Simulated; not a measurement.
# One crystal, many levels of theory: AlN (P6_3mc), part 2 of 2

What gap does each level of theory give for AlN (P6_3mc), and in what time?

Density functionals, hybrids and G0W0, plane waves, PAW. Known limits of the many-body steps: finite bands, screening cutoff and k mesh; no spin-orbit coupling in G0W0.

So far. Step 6 (PBE0 on the 6×6×4 mesh): Over mesh and listed points the gap is 6.306 eV, direct, at k = Γ. PBE0 against HSE06: 6.306 − 5.580 = +0.726 eV, with the same mesh, files and cutoff, and both edges at the same k points. Step 7 (DDH-PBE0 on the 6×6×4 mesh): Over mesh and listed points the gap is 6.063 eV, direct, at k = Γ. DDH-PBE0 against PBE0: 6.063 − 6.306 = −0.243 eV, with the same mesh, files and cutoff, and both edges at the same k points.

The database entry behind the starting cell differs from later determinations by our own check (inner coordinate u about 0.002 short), so it need not match the best structure at ambient conditions.

In doubt: masses and optical values from hybrid runs of this build are listed as unsure (step 9), which bears on the screening that GW takes from such a start.

## (8) G0W0@PBE, 6×6×4 mesh, 268 empty bands, screening to 200 eV

G0W0 replaces the xc potential by a self-energy built once from the orbitals of the start. Levels are corrected in the window of bands that the input names, at points of the mesh.

This step: G0W0 on PBE, plane waves, PAW.

File input.yaml:

```yaml
crystal:
  lattice:
    - [3.113, 0.0, 0.0]
    - [-1.5565, 2.695937082, 0.0]
    - [0.0, 0.0, 4.981]
  atoms:
    - { symbol: Al, position: [0.3333333333, 0.6666666667, 0.0] }
    - { symbol: Al, position: [0.6666666667, 0.3333333333, 0.5] }
    - { symbol: "N", position: [0.3333333333, 0.6666666667, 0.38] }
    - { symbol: "N", position: [0.6666666667, 0.3333333333, 0.88] }
kpoints:
  mp_grid: { grid: [6, 6, 4] }
hamiltonian:
  xc: pbe
scf:
  occupations: { method: fixed }
gw:
  n_empty_bands: 268
  ecut_chi: 200.0
  qp_bands: [v2, c2]
  qp_kpoints: band_edges
  screening: { model: contour_deformation }
```

On the command line:

```bash
$ dft run input.yaml --threads 2 --pin off --max-ram 92160MiB --backend cuda --events-out ev --progress --plain --runs-dir out --devices 1 --max-vram 13GiB  # rebuilt from the run's record
```

Numbers of over 12 decimals in the logs are rounded to 6 here.

What it wrote:

```text
GPUs: using 1 of 1 available (devices: 1).
[...]
GPU FFT provider: cuFFT
GPU libraries: cuBLAS 13.8.2, cuFFT 12.4.0, cuSOLVER 12.3.4
Crystal: 4 atoms, lattice volume = 41.803 Å³
Basis set: ecut = 420 eV, 809 PW (Γ)
Bands: 12, of which v1, the nominal top of the filled ones, is band 8 counted from 1 (7 counted from 0)
Symmetry: 12 space group operations
[...]
k-points: 21 of 144 (time reversal used)
[...]
1    10     13.9058    -8.2242    -4.5490   -13.5428  0.8182    14.6800    14.6754  root
[...]
20     7      6.3424   -21.7357     3.1122   -17.4711  0.7773     5.1764     5.1900  root
    20     8      6.3424   -21.7357     3.1122   -17.4711  0.7773     5.1764     5.1900  root
    20     9     14.5526    -6.8562    -4.6964   -12.2093  0.8046    15.2135    15.2093  root
    20    10     14.5526    -6.8562    -4.6964   -12.2093  0.8046    15.2135    15.2093  root
[key lines of the parts left out:]
SCF converged after 6 iterations
Free energy (F): -1848.496645 eV
Fermi energy:    7.120255 eV
```

Run time: 12 s. Hardware: 1 × NVIDIA H100 80GB HBM3 (shared by 6 runs) with 2 threads of AMD EPYC 7R13 (Zen 3), shared host; peak memory 1.3 GiB.

Numbers from this step:

```
bands summed                                    : 276
RPA ε∞ on this mesh (eigenvalues)               : 4.212, 4.212, 4.363
plane waves in the screening matrix             : 287
G0W0 gap over the corrected points              : 5.914 eV
k of the valence top                            : 0, 0, 0
k of the conduction bottom                      : 0, 0, 0
starting gap on the mesh                        : 4.213 eV
Z at the valence top                            : 0.7803
Z at the conduction bottom                      : 0.8155
least direct G0W0 gap over the corrected points : 5.914 eV
```

Over 15 of 21 irreducible mesh points the G0W0 gap is 5.914 eV, direct, at k = Γ. The PBE gap of this run on the mesh is 4.213 eV. The two states that bound the G0W0 gap lie that far apart at the start, so the correction of the gap is 5.914 − 4.213 = +1.701 eV.

## (9) G0W0@HSE06, 6×6×4 mesh, 124 empty bands, screening to 120 eV

This step: G0W0 on HSE06, plane waves, PAW.

input.yaml, as its differences from that of step 8:

```diff
@@ -13,3 +13,3 @@
 hamiltonian:
-  xc: pbe
+  xc: hse06
 scf:
@@ -17,4 +17,4 @@
 gw:
-  n_empty_bands: 268
-  ecut_chi: 200.0
+  n_empty_bands: 124
+  ecut_chi: 120
   qp_bands: [v2, c2]
```

What it wrote:

```text
GPUs: using 1 of 1 available (devices: 1).
[...]
GPU FFT provider: cuFFT
GPU libraries: cuBLAS 13.8.2, cuFFT 12.4.0, cuSOLVER 12.3.4
Crystal: 4 atoms, lattice volume = 41.803 Å³
Basis set: ecut = 420 eV, 809 PW (Γ)
Bands: 12, of which v1, the nominal top of the filled ones, is band 8 counted from 1 (7 counted from 0)
Symmetry: 12 space group operations
[...]
k-points: 21 of 144 (time reversal used)
[...]
1     9     12.7672    -9.6505    -3.8068   -14.1134  0.8351    13.4257    13.4233  root
     1    10     14.4818    -7.9623    -4.1704   -12.7691  0.8419    15.1207    15.1183  root
[...]
20     7      5.3495   -21.7424     3.0331   -18.4044  0.8071     5.0439     5.0446  root
    20     8      5.3495   -21.7424     3.0331   -18.4044  0.8071     5.0439     5.0446  root
    20     9     15.1067    -6.5116    -4.2821   -11.3257  0.8308    15.6408    15.6387  root
    20    10     15.1067    -6.5116    -4.2821   -11.3257  0.8308    15.6408    15.6387  root
[key lines of the parts left out:]
Free energy (F): -1849.421244 eV
Fermi energy:    6.201042 eV
```

Run time: 38 s. Hardware: 1 × NVIDIA H100 80GB HBM3 (shared by 6 runs) with 2 threads; peak memory 1.4 GiB.

This step gave:

```
bands summed                                    : 132
RPA ε∞ on this mesh (eigenvalues)               : 3.575, 3.575, 3.685
plane waves in the screening matrix             : 135
G0W0 gap over the corrected points              : 6.445 eV
k of the valence top                            : 0, 0, 0
k of the conduction bottom                      : 0, 0, 0
starting gap on the mesh                        : 5.580 eV
Z at the valence top                            : 0.8099
Z at the conduction bottom                      : 0.8402
least direct G0W0 gap over the corrected points : 6.445 eV
```

Over 15 of 21 irreducible mesh points the G0W0 gap is 6.445 eV, direct, at k = Γ. The HSE06 gap of this run on the mesh is 5.580 eV. The two states that bound the G0W0 gap lie that far apart at the start, so the correction of the gap is 6.445 − 5.580 = +0.865 eV. G0W0@HSE06 against G0W0@PBE with 132 bands (a further run, in the table below): 6.445 − 5.808 = +0.637 eV, with the same mesh, files and cutoffs, and both edges at the same k points.

## (10) G0W0@LDA, 6×6×4 mesh, 124 empty bands, screening to 120 eV

This step: G0W0 on LDA, plane waves, PAW.

input.yaml, as its differences from that of step 9:

```diff
@@ -13,3 +13,3 @@
 hamiltonian:
-  xc: hse06
+  xc: lda
 scf:
```

What it wrote:

```text
GPUs: using 1 of 1 available (devices: 1).
[...]
GPU FFT provider: cuFFT
GPU libraries: cuBLAS 13.8.2, cuFFT 12.4.0, cuSOLVER 12.3.4
Crystal: 4 atoms, lattice volume = 41.803 Å³
Basis set: ecut = 420 eV, 809 PW (Γ)
Bands: 12, of which v1, the nominal top of the filled ones, is band 8 counted from 1 (7 counted from 0)
Symmetry: 12 space group operations
[...]
k-points: 21 of 144 (time reversal used)
[...]
1    10     13.5108    -8.2976    -4.5032   -13.9526  0.8175    14.6734    14.6625  root
[...]
20     7      6.0375   -21.7000     3.3138   -17.6524  0.7783     5.2984     5.3037  root
    20     8      6.0375   -21.7000     3.3138   -17.6524  0.7783     5.2984     5.3037  root
    20     9     14.1285    -6.9286    -4.6537   -12.6695  0.8039    15.2278    15.2157  root
    20    10     14.1285    -6.9286    -4.6537   -12.6695  0.8039    15.2278    15.2157  root
[key lines of the parts left out:]
SCF converged after 6 iterations
Free energy (F): -1779.697328 eV
Fermi energy:    6.822865 eV
```

Run time: 5.5 s. Hardware: 1 × NVIDIA H100 80GB HBM3 (shared by 6 runs) with 2 threads; peak memory 1.1 GiB; 7.4 s of CPU time.

Numbers from this step:

```
bands summed                                    : 132
RPA ε∞ on this mesh (eigenvalues)               : 4.304, 4.304, 4.447
plane waves in the screening matrix             : 135
G0W0 gap over the corrected points              : 5.817 eV
k of the valence top                            : 0, 0, 0
k of the conduction bottom                      : 0, 0, 0
starting gap on the mesh                        : 4.239 eV
Z at the valence top                            : 0.7815
Z at the conduction bottom                      : 0.8150
least direct G0W0 gap over the corrected points : 5.817 eV
```

Over 15 of 21 irreducible mesh points the G0W0 gap is 5.817 eV, direct, at k = Γ. The LDA gap of this run on the mesh is 4.239 eV. The two states that bound the G0W0 gap lie that far apart at the start, so the correction of the gap is 5.817 − 4.239 = +1.578 eV. G0W0@LDA against G0W0@HSE06 with 132 bands: 5.817 − 6.445 = −0.628 eV, with the same mesh, files and cutoffs, and both edges at the same k points.

## (11) All levels together

Each gap is the least one over the points named; times are wall times on shared hosts, not benchmarks. A G0W0 time includes the run's own self-consistent start. Runs with listed points see these and the mesh alone, so an edge that moves elsewhere is missed. Rows marked * are further runs, not shown as steps, whose inputs differ from the G0W0 step on the same start in the columns given; solver thresholds can differ too.

| level | mesh | files, cutoff | bands summed, screening | points | gap (eV) | valence top | conduction bottom | least direct gap (eV) | time |
| --- | --- | --- | --- | --- | --- | --- | --- | --- | --- |
| LDA | 12×12×6 | soft_2 PAW, 420 eV | - | mesh and listed points | 4.239 | Γ | Γ | 4.239 | 2.2 s |
| PBE | 12×12×6 | soft_2 PAW, 420 eV | - | mesh and path | 4.213 | Γ | Γ | 4.213 | 2.7 s |
| r2SCAN | 12×12×6 | soft_2 PAW, 500 eV | - | mesh and listed points | 4.859 | Γ | Γ | 4.859 | 3.5 s |
| HSE06 | 6×6×4 | soft_2 PAW, 420 eV | - | mesh and listed points | 5.580 | Γ | Γ | 5.580 | 7.7 s |
| PBE0 | 6×6×4 | soft_2 PAW, 420 eV | - | mesh and listed points | 6.306 | Γ | Γ | 6.306 | 11 s |
| DDH-PBE0 | 6×6×4 | soft_2 PAW, 420 eV | - | mesh and listed points | 6.063 | Γ | Γ | 6.063 | 15 s |
| G0W0@PBE* | 6×6×4 | soft_2 PAW, 420 eV | 52, 60 eV | 15 of 21 irreducible mesh points | 5.484 | Γ | Γ | 5.484 | 12 s |
| G0W0@PBE* | 6×6×4 | soft_2 PAW, 420 eV | 132, 120 eV | 15 of 21 irreducible mesh points | 5.808 | Γ | Γ | 5.808 | 13 s |
| G0W0@PBE | 6×6×4 | soft_2 PAW, 420 eV | 276, 200 eV | 15 of 21 irreducible mesh points | 5.914 | Γ | Γ | 5.914 | 12 s |
| G0W0@PBE* | 6×6×2 | soft_2 PAW, 420 eV | 132, 120 eV | 12 of 14 irreducible mesh points | 5.824 | Γ | Γ | 5.824 | 8.1 s |
| G0W0@HSE06 | 6×6×4 | soft_2 PAW, 420 eV | 132, 120 eV | 15 of 21 irreducible mesh points | 6.445 | Γ | Γ | 6.445 | 38 s |
| G0W0@LDA | 6×6×4 | soft_2 PAW, 420 eV | 132, 120 eV | 15 of 21 irreducible mesh points | 5.817 | Γ | Γ | 5.817 | 5.5 s |

## (12) Summary of results

```yaml
lda_over_mesh_and_listed_points: 4.239 eV
pbe_over_mesh_and_path: 4.213 eV
r2scan_over_mesh_and_listed_points: 4.859 eV
hse06_over_mesh_and_listed_points: 5.580 eV
pbe0_over_mesh_and_listed_points: 6.306 eV
ddh_pbe0_over_mesh_and_listed_points: 6.063 eV
g0w0_pbe_276_bands_6x6x4_over_15_of_21_irreducible_mesh_points: 5.914 eV
g0w0_hse06_over_15_of_21_irreducible_mesh_points: 6.445 eV
g0w0_lda_over_15_of_21_irreducible_mesh_points: 5.817 eV
known_limits: finite bands, screening cutoff and k mesh; no spin-orbit coupling in G0W0
```

**Reading.** The rows run from 4.213 eV (PBE) to 6.445 eV (G0W0@HSE06). They differ in mesh, plane-wave cutoff, bands and screening cutoff of G0W0 and the points over which the gap was sought as well as in level, so only pairs that share these are like for like. PBE against LDA: 4.213 − 4.239 = −0.026 eV, with the same mesh, files and cutoff, and both edges at the same k points. PBE0 against HSE06: 6.306 − 5.580 = +0.726 eV, with the same mesh, files and cutoff, and both edges at the same k points. DDH-PBE0 against PBE0: 6.063 − 6.306 = −0.243 eV, with the same mesh, files and cutoff, and both edges at the same k points. G0W0@HSE06 against G0W0@PBE with 132 bands: 6.445 − 5.808 = +0.637 eV, with the same mesh, files and cutoffs, and both edges at the same k points. G0W0@LDA against G0W0@HSE06 with 132 bands: 5.817 − 6.445 = −0.628 eV, with the same mesh, files and cutoffs, and both edges at the same k points. The dielectric-dependent hybrid took 0.222 of exact exchange, against 0.25 in PBE0. G0W0@PBE (276 bands, 6×6×4) moves the gap of its own start on the mesh by 5.914 − 4.213 = +1.701 eV, between the same two levels. Both edges that PBE shows over mesh and path lie at k points where levels were corrected. Levels at other points were not corrected, so a lower G0W0 gap elsewhere in the zone is not ruled out. G0W0@HSE06 moves the gap of its own start on the mesh by 6.445 − 5.580 = +0.865 eV, between the same two levels. Both edges that HSE06 shows over mesh and listed points lie at k points where levels were corrected. Levels at other points were not corrected, so a lower G0W0 gap elsewhere in the zone is not ruled out. G0W0@LDA moves the gap of its own start on the mesh by 5.817 − 4.239 = +1.578 eV, between the same two levels. Both edges that LDA shows over mesh and listed points lie at k points where levels were corrected. Levels at other points were not corrected, so a lower G0W0 gap elsewhere in the zone is not ruled out. For G0W0@PBE: from 52 bands and 60 eV to 276 bands and 200 eV the gap moves by 5.914 − 5.484 = +0.430 eV (rung by rung 5.484, 5.808, 5.914 eV); bands and screening cutoff rise together, so their parts are not told apart. A line in one over the bands through the two highest rungs gives 5.914 + (5.914 − 5.808) × 132 / (276 − 132) = 6.011 eV, and through the pair below 5.808 + (5.808 − 5.484) × 52 / (132 − 52) = 6.019 eV. The two agree within 0.03 eV and the same two states bound the gap in each rung, so 6.011 eV is taken as an estimate of the limit on this mesh. The other G0W0 rows are shown at one basis each (132 bands), so their distance from the limit is not known here. With the 6×6×2 mesh in place of the 6×6×4 mesh and all else as in the G0W0@PBE row with 132 bands, the gap differs by 5.824 − 5.808 = +0.016 eV, and that of the start by 4.213 − 4.213 = +0.000 eV. The G0W0 runs are scalar-relativistic. G0W0@PBE runs of this series with other atomic data on the same mesh, not shown as steps, give 5.761 eV (hard PAW, 900 eV, 140 bands, screening to 120 eV; the table's row with the same empty bands and screening cutoff has 5.808 eV); where bands and cutoffs differ too, the part of the files is not isolated.

[Paths, hosts, dates, memory and timing lines, banners, echoed tables and standing remarks are left out of the program output.]

[Logs are printed without paths, hosts, clocks, repeated set-up lines and the standing remarks that a program may print on its own settings, such as how far it seeks lower states.]

[Runs of the session that timed out or met a known fault of the program may be left out.]

[Cells called generated may have been cut or substituted from an entry of the Crystallography Open Database or the Materials Project.]

[Hosts, paths, dates, database ids (printed as entryN), source tags and the programs' standing remarks are cut or masked in the printed files.]

[Where an RPA ε∞ is given, it is that of the G0W0 mesh and is not shown converged in it. Names of k-points follow the symmetry that the program found, which can be lower than the space group named. Band edges on a path are those of the sampled points; other points can move an edge, and change direct to indirect where valleys lie close.]

[Hybrid gaps are those of their k-mesh and are not shown converged in it.]
